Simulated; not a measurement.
# The vacancy V_F in KPF6 (R-3) at charge −1, part 2 of 2

Aim: the structure, spin and electronic states of V_F in KPF6 (R-3) with charge −1. The model is a cell of 64 host atoms with 1 F taken out.

Plane-wave PAW DFT, PBEsol; relaxation and single points of a defect supercell at fixed charge in a uniform background.

So far: Set-up; Geometry, PBEsol.

## (3) Single point

Level of this step: plane-wave PAW DFT, PBEsol; single point of a charged defect supercell on the structure relaxed with PBEsol.

The relaxed structure is kept and the sampling changed to a 2×2×2 shifted mesh. This run also reports how far each state near the gap is spread.

The sampling is now a 2×2×2 shifted mesh.

qm1.point/input.yaml

```yaml
crystal:
  checkpoint: "../qm1.relax.run"
  host: checkpoint
total_charge: -1
basis:
  ecutwfc: 420
  xc_grid: 2
hamiltonian:
  xc: pbesol
kpoints:
  mp_grid: { grid: [2, 2, 2], shift: [0.5, 0.5, 0.5] }
scf:
  occupations: { method: fermi_dirac, width: 0.01 }
  max_iter: 60
output:
  forces: true
  eigenvalues: true
  charged_corrections:
    epsilon: [1.88, 1.88, 1.92]
    static_epsilon: [7.64, 7.64, 5.17]
    defect_position: [0.624498, 0.462515, 0.61342]
  eigenstates: { localisation: true }
  populations: true
  band_densities: [{ bands: [v1, v1] }, { bands: [c1, c1] }]
  write_density: true
  write_potential: true
  volumetric_format: npy
  elf: true
checkpoint:
  read: "../qm1.relax.run"
  write: "../qm1.point.run"
  compress: false
  write_wavefunctions: false
  write_every: 100000
```

Run with:

```console
$ dft run input.yaml --threads 4 --pin off --max-ram 7536MiB --backend cpu --events-out ev --progress --plain --runs-dir out
```

Numbers of over 12 decimals in the logs are rounded to 6 here.

The program printed:

```text
[...]
crystal.checkpoint: the structure is that of <dir>, a `relax` run, at its step 14: its result, under pbesol at a charge of -1 e; 63 atoms read, 0 with a starting moment; crystal.structure_sha256 for this input is
[...]
Crystal: 63 atoms, lattice volume = 872.245 Å³
Basis set: ecut = 420 eV, 17013 PW (Γ), exchange–correlation on 144×144×144 points (8 copies of the dense FFT grid, shifted against one another)
Bands: 284, of which v1, the nominal top of the filled ones, is band 221 counted from 1 (220 counted from 0)
Symmetry: 1 space group operations
[...]
k-points: 4 of 8 (time reversal used)
[...]
SCF iter   4: F=-55709.787777 eV  HF=-55709.787777 eV  |F-HF|=8.68e-9  |Δ(HF+E_count)|=   5.52e-8  Δρ=1.50e-6  dr2=2.85e-8  ethr=2.26e-11  ⟨swp⟩=14.8  Hψ=7847  notcnv=0
SCF 1 converged in 4 iterations: F = -55709.787777 eV  dr2 = 2.85e-8
[...]
SCF converged after 4 iterations
Free energy (F): -55709.787777 eV
[...]
Internal energy: -55709.787777 eV  (E = F + TS)
E sigma→0 (E₀):  -55709.787777 eV
Fermi energy:    6.171122 eV
[...]
--- Forces (eV/Å), atoms counted from 1 ---
  atom   1  K     -0.00013343    -0.00070198     0.00060505
  atom   2  P     -0.00948892     0.00492598     0.00328338
  [... 11 atoms left out ...]
  atom  14  F      0.00114375     0.00378539     0.00387652
  [... 8 atoms left out ...]
  atom  23  F     -0.00404051     0.00265453    -0.00351030
  [... 8 atoms left out ...]
  atom  32  F      0.00324167     0.00145925    -0.00094681
  [... 4 atoms left out ...]
  atom  37  F     -0.00048564    -0.00290370     0.00207353
  [... 3 atoms left out ...]
  atom  41  K      0.00002219     0.00003535    -0.00148595
  [... 2 atoms left out ...]
  atom  44  F      0.00013506     0.00237027    -0.00158026
  atom  45  F     -0.00106529    -0.00264632    -0.00339483
  [... 5 atoms left out ...]
  atom  51  F      0.00226721    -0.00195003     0.00023493
  [... 4 atoms left out ...]
  atom  56  K     -0.00033861     0.00116123     0.00279394
  atom  57  P     -0.00119338    -0.00291325    -0.00466118
  [... 6 atoms left out ...]
  max |Σ_I F_I| component: 5.84e-5 eV/Å
[...]
F Makov-Payne    = n/a  (the rows are of the electrons' constant alone; dft place-levels tells what screens the charge)
[...]
--- Band table (eV) ---
[...]
[... further k-points left out ...]
--- Löwdin populations: 63 sites ---
  site symbol       q [e]
     0      K      8.1995
     1      P      2.6028
  [... 11 atoms left out ...]
    13      F      7.5553
  [... 8 atoms left out ...]
    22      F      7.4661
  [... 8 atoms left out ...]
    31      F      7.5576
  [... 4 atoms left out ...]
    36      F      7.5555
  [... 3 atoms left out ...]
    40      K      8.1857
  [... 2 atoms left out ...]
    43      F      7.4615
    44      F      7.4626
  [... 5 atoms left out ...]
    50      F      7.5581
  [... 4 atoms left out ...]
    55      K      8.2053
    56      P      3.6090
  [... 6 atoms left out ...]
  spilling = 0.008444 (of n_electrons = 442.000000)
--- Band densities, each state counted as filled ---
  window                                       electrons  max residual (eV)  cut levels
  bands: [v1, v1]                               2.000000             2.7e-9           0
  bands: [c1, c1]                               2.000000             8.5e-5           0
```

Run time: 81 s. Hardware: 4 threads of Arm Neoverse V1, shared host; peak memory 4.4 GiB.

Reading the cycles: dr2 is the Hartree energy of the density residual (eV), the measure of convergence; HF is the Harris–Foulkes estimate of the energy, which meets the free energy F at convergence.

Under PBEsol at a 2×2×2 shifted mesh the largest force component on this structure is 0.02 eV/Å.

States next to the filling edge at the first k-point, on the run's own zero (eigenstates.tsv). The participation number counts the atoms that a state is spread over, of 63; bands count from 0.

```csv
spin,band,energy (eV),occupation,participation,largest share on,share
both,215,0.806,2.00,4.5,F32,0.25
both,216,1.001,2.00,4.5,F37,0.26
both,217,1.207,2.00,4.2,F32,0.30
both,218,1.217,2.00,4.2,F51,0.29
both,219,1.452,2.00,4.6,F32,0.26
both,220,4.283,2.00,3.9,P57,0.45
both,221,8.208,0.00,56.3,P18,0.04
both,222,8.694,0.00,38.1,P42,0.07
both,223,8.799,0.00,37.8,P10,0.05
both,224,9.058,0.00,27.8,P2,0.11
both,225,9.287,0.00,26.5,P18,0.10
```

Under PBEsol at the first k-point of a 2×2×2 shifted mesh, the highest filled state is spread over 4 of 63 atoms, and the lowest empty one, 3.92 eV above it, is spread over 56 of 63 atoms.

Valence electrons by atom (Löwdin), nearest atoms first, with the excess over far atoms of the same element, which can also hold differences between inequivalent host sites (the log counts sites from 0):

```csv
atom,distance from the centre (Å),electrons,excess
P57,1.50,3.609,1.005
F51,2.40,7.558,0.100
F32,2.42,7.558,0.100
F37,2.57,7.556,0.097
F14,2.59,7.555,0.097
F45,2.72,7.463,0.005
F44,2.76,7.462,0.003
K56,2.80,8.205,0.021
```

Smooth density of the highest filled band in the ac plane at fractional y = 0.463, through the centre, with atoms of F and P within 0.45 Å of it.

Ten steps, logarithmic in the rise over the least value, from '0' (0.00 Å⁻³) to '9' (0.59 Å⁻³), each cell a mean:
```
000000000000000000000000000
000000000000000000000000000
000000000000000000000000000
000000000000000000000000000
000000000000000000000000000
000000000000000000000000000
000000000000001121110000000
000000000000023443210000000
000000000000246665321000000
000000000000478876421000000
000000000011579986421000000
000000000001458986310000000
000000000001346753200000000
000000000000123211000000000
000000000000001100000000000
000000000000001000000000000
000000000000000000000000000
000000000000000000000000000
000000000000000000000000000
000000000000000000000000000
000000000000000000000000000
000000000000000000000000000
000000000000000000000000000
000000000000000000000000000
```
Columns run along a (9.7 Å), rows up along c (9.7 Å). Atoms in or near the plane, at fractional coordinates: F at (0.13, 0.12), F at (0.11, 0.62), P at (0.00, 0.00), P at (0.99, 0.50), F at (0.63, 0.10), P at (0.50, 0.99), P at (0.51, 0.51).

Smooth density of the lowest empty band in the ac plane at fractional y = 0.463, through the centre, with atoms of F and P within 0.45 Å of it.

Ten steps, logarithmic in the rise over the least value, from '0' (0.000 Å⁻³) to '9' (0.069 Å⁻³), each cell a mean:
```
776322221025666631122212577
642112210004665311222101267
310022220011432310222203224
000123321000101101233311101
112233332100000012333331111
222233332111111123334433222
211233322111111123333333222
102233221110001122333332221
148621211000011222223221112
448710110000134322222210024
653200000001345532111101256
664211000002334531011101466
664211100002333320011102576
531111100001232100011001356
100011110000010000011101123
001122210000000000112100000
112223221100000001122221011
222233332111000011223322222
221233332211100011233332222
201133333211110001233332222
217843332211111043323322112
538960222100243388312220025
764520221102566366202210257
776311221114666620012211477
```
Columns run along a (9.7 Å), rows up along c (9.7 Å). Atoms in or near the plane, at fractional coordinates: F at (0.13, 0.12), F at (0.11, 0.62), P at (0.00, 0.00), P at (0.99, 0.50), F at (0.63, 0.10), P at (0.50, 0.99), P at (0.51, 0.51).

Electrostatic potential energy in the ac plane at fractional y = 0.463, through the centre, with atoms of F and P within 0.45 Å of it. With pseudopotentials it is smooth inside the atoms' cores, unlike the true potential.

Ten even steps from '_' (-46 eV) to '@' (10 eV), each cell a mean:
```
__::**%%@@@@@@@@@@@@%%++______==%%@@@@@@@@@@@@%%##--__
==**%%@@@@@@@@@@@@@@%%##--::--**%%@@@@@@@@@@@@%%##**==
%%##%%@@@@@@@@@@@@####%%####**++%%@@@@@@@@@@%%****%%%%
@@@@@@@@@@@@@@@@@@%%%%@@@@%%####@@@@@@@@@@@@%%##%%@@@@
@@@@@@@@@@@@@@@@@@@@@@@@@@@@@@@@@@@@@@@@@@@@@@@@@@@@@@
@@@@@@@@@@@@@@@@@@@@@@@@@@@@@@@@@@@@@@@@@@@@@@@@@@@@@@
@@@@@@@@@@@@@@@@@@@@@@@@@@@@@@@@@@@@@@@@@@@@@@@@@@@@@@
@@%%++==**@@@@@@@@@@@@@@@@@@@@@@@@@@@@@@@@@@@@@@@@@@@@
@@++..__--@@@@@@@@@@@@@@@@@@@@@@@@@@@@@@@@@@@@@@@@@@@@
##==....++@@@@@@@@@@@@@@%%####%%@@@@@@@@@@@@@@@@%%%%##
::==++**@@@@@@@@@@@@@@%%++::::++%%@@@@@@@@@@@@##**++::
__::##%%@@@@@@@@@@@@%%**..____::%%@@@@@@@@@@@@%%**::__
__==##@@@@@@@@@@@@@@%%**::____==%%@@@@@@@@@@@@%%**::__
==**%%@@@@@@@@@@@@@@@@%%**==++##@@@@@@@@@@@@@@%%##++--
%%%%@@@@@@@@@@@@@@@@%%@@%%%%%%@@@@@@@@@@@@@@@@##%%%%%%
@@@@@@@@@@@@@@@@@@@@@@@@@@@@@@@@@@@@@@@@@@@@@@%%%%@@@@
@@@@@@@@@@@@@@@@@@@@@@@@@@@@@@@@@@@@@@@@@@@@@@@@@@@@@@
@@@@@@@@@@@@@@@@@@@@@@@@@@@@@@@@@@@@@@@@@@@@@@@@@@@@@@
@@@@@@@@@@@@@@@@@@@@@@@@@@@@@@@@@@@@@@@@@@@@@@@@@@@@@@
@@@@%%++++%%@@@@@@@@@@@@@@@@@@@@@@##%%@@@@@@@@@@@@@@@@
@@%%--....**@@@@@@@@@@@@@@@@@@%%--..--%%@@@@@@@@@@@@@@
##**::__::##@@@@@@@@@@@@%%%%##++____::%%@@@@@@@@@@%%##
..--++++##@@@@@@@@@@@@%%**----++::--**@@@@@@@@@@%%**::
____++%%@@@@@@@@@@@@%%**..____--##%%@@@@@@@@@@@@##--__
```
Columns run along a (9.7 Å; values clipped at the 3rd and 97th percentile), rows up along c (9.7 Å). Atoms in or near the plane, at fractional coordinates: F at (0.13, 0.12), F at (0.11, 0.62), P at (0.00, 0.00), P at (0.99, 0.50), F at (0.63, 0.10), P at (0.50, 0.99), P at (0.51, 0.51).

From the caveats of place-levels on the PBEsol run of this state at a 2×2×2 shifted mesh, each cut to its opening words:

- charge −1: its alignment with the host at atomic sites is doubtful: the mean over the far sites moves by -0.1759 eV from their farther parts to their nearer, more than [...]

## (4) Summary of results

```yaml
charge: −1
total_moment: none, the run has no spin polarisation
energy_gained_in_the_first_finished_relaxation_of_this_state_as_set_up: 3.19 eV, from the randomly displaced start
largest_displacement_from_the_ideal_sites: 0.28 Å
atoms_nearest_to_the_centre: P 1.50, F 2.40, F 2.42, F 2.57, F 2.59, F 2.72, F 2.76 Å
correction_by_place_levels_image_charge_and_alignment_pbesol: 0.42 eV
highest_filled_state_at_the_first_k_point: spread over 4 of 63 atoms
lowest_empty_state_at_the_first_k_point: 3.92 eV above it, spread over 56 of 63 atoms
```

**Reading.** At charge −1 the cell relaxes by 3.19 eV from its start (a figure that depends in part on that start) in its first finished relaxation; after the last one (PBEsol) atoms stand up to 0.28 Å from the ideal sites; at the first k-point the highest filled state is spread over 4 of 63 atoms and the lowest empty one lies 3.92 eV above it. place-levels (PBEsol) holds charge −1 at 0 μB, and puts (0/−1) at 4.88 eV above the valence top, with a gap of 7.25 eV. The energy fell by 3.192 eV from the randomly displaced start; against the sites as typed, F14 ends farthest off, by 0.28 Å, once the mean shift is taken out. Against a neutral run at the same places, place-levels reads the difference in charge as narrow (0.92 Å where it is widest against the cell, wide from 1.63 Å); the carrier so read can be that of either run. Keep in mind: PBEsol makes the gap too small and tends to spread out bound carriers.

[Logs are printed without paths, hosts, clocks, repeated set-up lines and the standing remarks that a program may print on its own settings, such as how far it seeks lower states.]

[Hosts, paths, dates, database ids (printed as entryN), source tags and the programs' standing remarks are cut or masked in the printed files.]

[A defect's name tells the site on which it was built; relaxed atoms can leave that site.]

[For some hosts the program warned that the k-mesh of the response run may be too coarse for force constants and the static dielectric constant; such warnings are not shown here.]
